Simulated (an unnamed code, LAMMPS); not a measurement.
## Ionic liquid triethylsulfonium BF4- with Li salt at 350 K (168 atoms): cost and accuracy of settings

Aim: see how far forces, energy, pressure and gap of ionic liquid triethylsulfonium BF4- with Li salt at 350 K (168 atoms) move when the settings change, and what each change costs. A setting counts as converged where the r.m.s. difference of forces stays under 1 % of the r.m.s. force.

Main program and level: unnamed code; Kohn-Sham DFT, PBE+D4, PAW (set soft_2), plane waves.

This is a report of a sequence of runs, with most program output left out.

## Step 1: The starting structure

The cell holds 168 atoms: 36 C, 6 S, 90 H, 7 B, 28 F and 1 Li. Cell: a = 12.118 Å, b = 12.118 Å, c = 12.118 Å, α = 90.0°, β = 90.0°, γ = 90.0°. 6 triethylsulfonium, 7 BF4-, 1 Li+ placed at random, at 1.24 g/cm³; overlaps pushed apart, then 10 ps at 700 K with stiff harmonic cages for PF6 and BF4 with UFF radii; Joung-Cheatham ions (J. Phys. Chem. B 112, 9020 (2008)); MMFF94 bonds, angles, torsions, charges and radii (Halgren, J. Comput. Chem. 17, 490 (1996)) in harmonic and 12-6 forms; charges of ions scaled by 0.8. Snapshot after 30 ps at 350 K and fixed volume.

What the set-up can't give: The network of contacts between molecules at the start is that of the classical potential that made the cell, and needn't be the one that DFT or experiment would give. The density was typed from a rule of thumb and may lie off the real one at this temperature. Sampling is at Γ alone, for a cell whose shortest periodic width is 12 Å.

## Step 2: The classical run that made the cell

A classical potential supplies the starting structure, since it reaches far longer times than DFT.

This step: classical MD, stiff harmonic cages for PF6 and BF4 with UFF radii; Joung-Cheatham ions (J. Phys. Chem. B 112, 9020 (2008)); MMFF94 bonds, angles, torsions, charges and radii (Halgren, J. Comput. Chem. 17, 490 (1996)) in harmonic and 12-6 forms; charges of ions scaled by 0.8 (LAMMPS 22 Jul 2025 - Update 4).

The input, in.lmp:

```
# ionic liquid triethylsulfonium BF4- with Li salt
units real
atom_style full
boundary p p p
bond_style harmonic
angle_style harmonic
dihedral_style opls
improper_style harmonic
special_bonds lj 0 0 0.5 coul 0 0 0.75
read_data data.lmp
neigh_modify delay 0 every 1 check yes one 4000
comm_modify cutoff 12.0
timestep 0.5
thermo_style custom step time temp pe press density
thermo_modify norm yes
# push overlapping molecules apart
pair_style soft 2.6
pair_coeff * * 0.0
variable a equal ramp(1,60)
fix ad all adapt 1 pair soft a * * v_a
velocity all create 700 113532 mom yes dist gaussian
fix lim all nve/limit 0.03
fix lan all langevin 700 700 50 113533 zero yes
thermo 1000
run 3000 post no
unfix ad
pair_style lj/cut/coul/long 9.0
pair_modify mix arithmetic tail yes
pair_coeff 1 1 0.0678 3.3680   # C
pair_coeff 2 2 0.2681 3.6400   # S
pair_coeff 3 3 0.0216 2.5400   # H
pair_coeff 4 4 0.1800 3.6375   # B
pair_coeff 5 5 0.0500 2.9970   # F
pair_coeff 6 6 0.3367 1.4094   # Li
# [... 18 lines left out ...]
compute msd all msd com yes
thermo 7500
fix md all nvt temp 350 350 100
run 30000 post no
print "== T350: mean square displacement over the hold $(c_msd[4]:%.2f) A^2"
unfix md
uncompute msd
write_dump all custom T350.dump id type xs ys zs modify sort id
```

The run is started by

```sh
> lmp -in in.lmp -log none -nocite
```

The input also reads data.lmp (atoms, bonds and types; not printed here).

## Step 3: Plane-wave single point

This run is the reference for what follows, at a cutoff of 420 eV.

The input, input.yaml:

```yaml
crystal:
  lattice:
    - [12.11846, 0.0, 0.0]
    - [0.0, 12.11846, 0.0]
    - [0.0, 0.0, 12.11846]
  atoms:
    - { symbol: C, position: [0.66418, 0.5982, 0.64163] }
    - { symbol: C, position: [0.57647, 0.68451, 0.62173] }
    - { symbol: S, position: [0.43805, 0.61765, 0.61264] }
    - { symbol: C, position: [0.35485, 0.74569, 0.60422] }
    - { symbol: C, position: [0.34177, 0.80045, 0.7171] }
    - { symbol: C, position: [0.44784, 0.60414, 0.46903] }
    - { symbol: C, position: [0.34559, 0.54787, 0.42135] }
    - { symbol: H, position: [0.74401, 0.63489, 0.63066] }
    - { symbol: H, position: [0.64441, 0.53712, 0.57424] }
    - { symbol: H, position: [0.65859, 0.56813, 0.72882] }
    - { symbol: H, position: [0.59203, 0.74688, 0.55428] }
    - { symbol: H, position: [0.57801, 0.72567, 0.70049] }
    - { symbol: H, position: [0.2797, 0.7065, 0.57113] }
    - { symbol: H, position: [0.38201, 0.80424, 0.54157] }
    - { symbol: H, position: [0.28052, 0.86927, 0.70442] }
    - { symbol: H, position: [0.41773, 0.83436, 0.74664] }
    - { symbol: H, position: [0.31106, 0.74641, 0.78336] }
    - { symbol: H, position: [0.45021, 0.69142, 0.43888] }
    - { symbol: H, position: [0.51928, 0.55765, 0.44233] }
    - { symbol: H, position: [0.27183, 0.58336, 0.45268] }
    - { symbol: H, position: [0.34657, 0.54611, 0.33527] }
    - { symbol: H, position: [0.35034, 0.46418, 0.46049] }
    - { symbol: C, position: [0.95594, 0.96949, 0.6746] }
    - { symbol: C, position: [0.05365, 0.96006, 0.74074] }
    - { symbol: S, position: [0.03339, 0.0024, 0.87784] }
    - { symbol: C, position: [0.07607, 0.1451, 0.8683] }
    - { symbol: C, position: [0.09216, 0.20007, 0.97739] }
    - { symbol: C, position: [0.16086, 0.94299, 0.93453] }
    - { symbol: C, position: [0.15105, 0.92842, 0.05309] }
    - { symbol: H, position: [0.96397, 0.91639, 0.59633] }
    - { symbol: H, position: [0.87595, 0.94572, 0.70475] }
    - { symbol: H, position: [0.95672, 0.05646, 0.63997] }
    [... 130 atom lines left out ...]
    - { symbol: B, position: [0.02578, 0.61056, 0.61914] }
    - { symbol: F, position: [0.93248, 0.54831, 0.64644] }
    - { symbol: F, position: [0.05487, 0.67766, 0.7037] }
    - { symbol: F, position: [0.99418, 0.68324, 0.5337] }
    - { symbol: F, position: [0.1239, 0.55051, 0.59663] }
    - { symbol: Li, position: [0.42931, 0.07362, 0.4208] }
kpoints:
  mp_grid: { grid: [1, 1, 1] }
hamiltonian:
  xc: pbe
  dispersion: d4
scf:
  occupations: { method: fermi_dirac, width: 0.05 }
output:
  forces: true
  stress: true
  populations: true
  dos:
    method: { smearing: { sigma: 0.1 } }
    de: 0.1
    projected: { site_lists: { B: [B], C: [C], F: [F], H: [H], Li: [Li] } }
  eigenvalues: true
  write_density: true
  write_potential: true
  volumetric_format: npy
  elf: true
```

The run is started by

```sh
> dft run input.yaml --threads 8 --pin off --max-ram 15872MiB --backend cpu --events-out ev --progress --plain --runs-dir out
```

Run time: 22 s. Hardware: 8 threads of Intel Xeon Platinum 8259CL at 2.50GHz (Skylake/Cascade Lake), shared host; peak memory 2.6 GiB.

The program notes that the exchange-correlation potential is rough where the density is thin.

Read from the output:

```
free energy                                      : -39852.8849 eV
free energy per atom                             : -237.2196 eV/atom
SCF cycles                                       : 10
pressure                                         : 1.863 GPa
r.m.s. force component                           : 1 eV/Å
longest force                                    : 4.663 eV/Å
Fermi energy                                     : 0.6298 eV
gap (highest filled to lowest empty level) : 3.598 eV
spilling of the projection                       : 0.01127
```

The r.m.s. force component of 1.0 eV/Å and the pressure of 1.9 GPa set the scale for the differences below.

## Step 4: Functional LDA (no dispersion)

LDA has no gradient correction and tends to overbind. Besides, the dispersion term is dropped.

This step: Kohn-Sham DFT, LDA, PAW (set soft_2), plane waves (unnamed code).

Edit input.yaml of step 3 so:

```diff
@@ -10,4 +10,3 @@
 hamiltonian:
-  xc: pbe
-  dispersion: d4
+  xc: lda
 scf:
@@ -23,5 +22 @@
   eigenvalues: true
-  write_density: true
-  write_potential: true
-  volumetric_format: npy
-  elf: true
```

Wall time 14 s (8 threads); peak memory 2.4 GiB.

Keys that differ from the reference: hamiltonian.dispersion removed and hamiltonian.xc = "lda".

Forces differ from the reference by 253 meV/Å r.m.s., 25 % of their size; the pressure by -2.0 GPa and the gap by +0.066 eV.

## Step 5: R2SCAN+rVV10 (500 eV)

The model changes to r2SCAN+rVV10: the semilocal functional is swapped along with the treatment of dispersion, so the differences belong to both. Besides, the cutoff goes from 420 to 500 eV.

This step: Kohn-Sham DFT, r2SCAN+rVV10, PAW (set soft_2), plane waves (unnamed code).

Edit input.yaml of step 4 so:

```diff
@@ -10,3 +10,4 @@
 hamiltonian:
-  xc: lda
+  xc: r2scan
+  dispersion: rvv10
 scf:
```

Elapsed: 1.9 min, on 8 threads; peak memory 6.4 GiB; 15 min of CPU time.

Keys that differ from the reference: hamiltonian.dispersion = "rvv10" and hamiltonian.xc = "r2scan".

Forces differ from the reference by 144 meV/Å r.m.s., 14 % of their size; the pressure by -1.7 GPa and the gap by +0.58 eV. It took 1.9 min and 10 cycles; the reference's time can't be set against it, since the two runs asked for unlike analyses.

## Step 6: Cutoff 200 eV

A lower cutoff means fewer plane waves; the question is what that does to the forces. It goes from 420 to 200 eV.

This step: Kohn-Sham DFT, PBE+D4, PAW (set soft_2), plane waves (unnamed code).

input.yaml, the sections that differ from step 5:

```yaml
hamiltonian:
  xc: pbe
  dispersion: d4
output:
  forces: true
  stress: true
  populations: true
  dos:
    method: { smearing: { sigma: 0.08 } }
    de: 0.1
    projected: { site_lists: { B: [B], C: [C], F: [F], H: [H], Li: [Li] } }
  eigenvalues: true
basis:
  ecutwfc: "200 eV"
# crystal, kpoints, scf: as in step 5
```

The job ended after 8.4 s (8 threads; peak memory 1.2 GiB; 58 s of CPU time).

The program notes that the cutoff lies under the one recommended for these potentials.

Forces differ from the reference by 439 meV/Å r.m.s., 44 % of their size, far over a tolerance of 1 %; the energy by +2265 meV/atom, the pressure by +0.81 GPa and the gap by +0.55 eV. The setting is coarser than the default on purpose.

## Step 7: Own harder PAW set (1050 eV)

The potentials are swapped, which tests an error that a higher cutoff doesn't remove. Both sets freeze the same number of core electrons. Besides, the cutoff goes from 420 to 1050 eV.

This step: Kohn-Sham DFT, PBE+D4, PAW (dft set), plane waves (unnamed code).

input.yaml, the sections that differ from step 6:

```yaml
hamiltonian:
  xc: pbe
  dispersion: d4
  pseudopotentials: { kind: paw, source: dft }
output:
  forces: true
  stress: true
  populations: true
  dos:
    method: { smearing: { sigma: 0.15 } }
    de: 0.1
    projected: { site_lists: { B: [B], C: [C], F: [F], H: [H], Li: [Li] } }
  eigenvalues: true
# crystal, kpoints, scf: as in step 6
# basis: removed
```

Run time: 57 s. Hardware: 8 threads; peak memory 8.8 GiB.

Keys that differ from the reference: hamiltonian.pseudopotentials.kind = "paw" and hamiltonian.pseudopotentials.source = "dft".

Forces differ from the reference by 4.6 meV/Å r.m.s., 0.46 % of their size. It took 57 s and 12 cycles; the reference's time can't be set against it, since the two runs asked for unlike analyses.

## Step 8: A repeat

The input is that of the reference in all keys that bear on the result, so the run is a repeat.

This step: Kohn-Sham DFT, PBE+D4, PAW (set soft_2), plane waves (unnamed code).

Edit input.yaml of step 7 so:

```diff
@@ -12,3 +12,2 @@
   dispersion: d4
-  pseudopotentials: { kind: paw, source: dft }
 scf:
@@ -20,3 +19,3 @@
   dos:
-    method: { smearing: { sigma: 0.15 } }
+    method: { smearing: { sigma: 0.1 } }
     de: 0.1
```

Run time: 15 s. Hardware: 8 threads; peak memory 2.6 GiB; 1.8 min of CPU time.

Forces differ from the reference by 0 meV/Å r.m.s., 0 % of their size.

## Step 9: The ladder side by side

Differences are against the plane-wave reference (Kohn-Sham DFT, PBE+D4, PAW (set soft_2), plane waves), whose r.m.s. force component is 1.00 eV/Å. Energies are set beside the reference only for runs with its functional, potentials and electron count. The program adds a Pulay correction for the finite basis to its stress, so pressure follows the cutoff otherwise than in a code without one. Times are for 8 threads of Intel Xeon Platinum 8259CL at 2.50GHz (Skylake/Cascade Lake), shared host. The reference's time includes ELF and grids, which some other runs skip.

```csv
run,"Δ force, r.m.s. (meV/Å)",share of r.m.s. force (%),Δ energy (meV/atom),Δ pressure (GPa),Δ gap (eV),cycles,time,host memory (GiB)
reference,-,-,-,-,-,10,22 s,2.6
functional LDA (no dispersion),253,25.3,-,-2.04,0.0658,10,14 s,2.4
r2SCAN+rVV10 (500 eV),144,14.4,-,-1.74,0.584,10,1.9 min,6.4
cutoff 200 eV,439,43.9,2265,0.807,0.547,10,8.4 s,1.2
own harder PAW set (1050 eV),4.58,0.458,-,-0.0148,-0.0015,12,57 s,8.8
repeat of the reference,0,0,0,0,0,10,15 s,2.6
```

## Step 10: The reference in detail

The comparisons rest on this run, so its electronic structure is set out here.

Neighbours are counted within 1.34 Å (H-C), 1.85 Å (C-C), 2.21 Å (C-S), 1.72 Å (F-B), 2.16 Å (F-Li).

Length of the force by element and coordination:

```csv
element,coordination,atoms,mean length of the force (eV/Å),spread,least,most
B,all,7,2.83,1.33,0.647,4.46
C,all,36,2.02,0.917,0.278,4.66
F,all,28,1.55,0.671,0.418,2.91
F,1,25,1.54,0.701,0.418,2.91
F,2,3,1.60,0.321,1.25,2.03
H,all,90,1.08,0.594,0.289,3.32
Li,all,1,0.469,0,0.469,0.469
S,all,6,2.62,0.372,2.08,3.16
```

Löwdin charges by element and coordination (they lack the spilled electrons, 0.033 e an atom on average):

```csv
element,coordination,atoms,mean charge (e),spread,least,most
B,all,7,0.880,0.0043,0.874,0.886
C,all,36,-0.395,0.0585,-0.467,-0.313
F,all,28,-0.391,0.0235,-0.451,-0.349
F,1,25,-0.388,0.0236,-0.451,-0.349
F,2,3,-0.411,0.0064,-0.419,-0.404
H,all,90,0.213,0.0231,0.159,0.26
Li,all,1,0.814,0,0.814,0.814
S,all,6,0.764,0.0342,0.720,0.819
```

Density of states as counts of states in windows of 1 eV (from the Fermi level), total and the larger projections:

```csv
from (eV),to (eV),total,F p,C p,H s,C s
-14,-13,12.0,0.0,2.1,2.7,4.9
-13,-12,0.0,0.0,0.0,0.0,0.0
-12,-11,22.4,0.0,4.5,7.3,8.5
-11,-10,13.6,0.0,3.3,4.1,4.0
-10,-9,0.0,0.0,0.0,0.0,0.0
-9,-8,26.2,7.8,9.6,3.5,0.3
-8,-7,44.3,9.7,20.2,7.4,0.5
-7,-6,46.8,23.2,12.0,4.5,0.2
-6,-5,45.2,5.4,25.0,9.3,0.2
-5,-4,84.9,35.0,27.1,15.8,0.2
-4,-3,64.5,39.8,12.8,8.4,0.1
-3,-2,31.6,30.0,0.8,0.5,0.0
-2,-1,4.5,4.5,0.0,0.0,0.0
-1,1,0.0,0.0,0.0,0.0,0.0
1,2,2.2,0.0,0.6,0.2,0.3
2,3,19.7,0.0,5.8,1.4,2.3
3,4,6.3,0.0,1.5,1.6,0.7
4,5,21.8,0.1,4.3,7.0,2.1
```

Between -26 and -14 eV lie 92 more states.

Not all projections were asked for or kept, so they needn't add up to the total.

The levels nearest the highest filled one (over half full), pooled over k-points and spins:

```csv
level less the highest filled one (eV),occupation
-0.427,2
-0.354,2
-0.266,2
-0.246,2
-0.149,2
0,2
3.60,0
3.89,0
4.01,0
4.13,0
4.17,0
4.25,0
```

Valence density in the ac plane at fractional y = 0.278, with atoms of H and S and C and B and F within 0.2 Å of it. It is the smooth field of the valence electrons, not physical close to the nuclei.

Ten steps, logarithmic in the rise over the least value, from '0' (0.00 × 1e0 e/Å³) to '9' (8.59 × 1e0 e/Å³), each cell a mean:
```
1246531000024556664101245543445431
0134421000123455553100112233322110
0011100001234554321000000122210000
0000000001355454322110000011100000
0000000002455455555421000000000000
0000000001244555566531000000000000
0000000000112234566421000001110000
0000000000000134665310000012331000
0000000000001246665420000124442100
1000000000001245666531001245543221
2100001100000123345531002466544444
3100011110000000111110001354334565
2100001000001110000000000111112454
1222210000024542100000000000111222
2355410000147874211000011112333211
2355420000135665432100112233565421
1233210000012344443100123444566531
0111110000013555432100134543456531
0112110000137996421000135532235421
0112110000147996310000013211112110
0011100000024553100000000011110000
0000000000001111000000011112222110
0111100000012321110001245433345531
1234321000024544432101367654466642
```
Columns run along a (12.1 Å), rows up along c (12.1 Å). Atoms in or near the plane, at fractional coordinates: H at (0.11, 0.97), H at (0.77, 0.54), H at (0.72, 0.22), H at (0.08, 0.37), S at (0.38, 0.82), C at (0.51, 0.75), C at (0.49, 0.63), H at (0.51, 0.97), H at (0.56, 0.57), B at (0.80, 0.99), B at (0.47, 0.30), F at (0.40, 0.20).

(Continued in part 2 of 2.)

[Logs are printed without paths, hosts, clocks, repeated set-up lines and the standing remarks that a program may print on its own settings, such as how far it seeks lower states.]

[Hosts, paths, dates, database ids (printed as entryN), source tags and the programs' standing remarks are cut or masked in the printed files.]

[The MMFF94 radii named for the starting cell were scaled by 0.96; in molecules described by MMFF94, hydrogen bound to N, O or S took a small fixed 12-6 site in their place.]
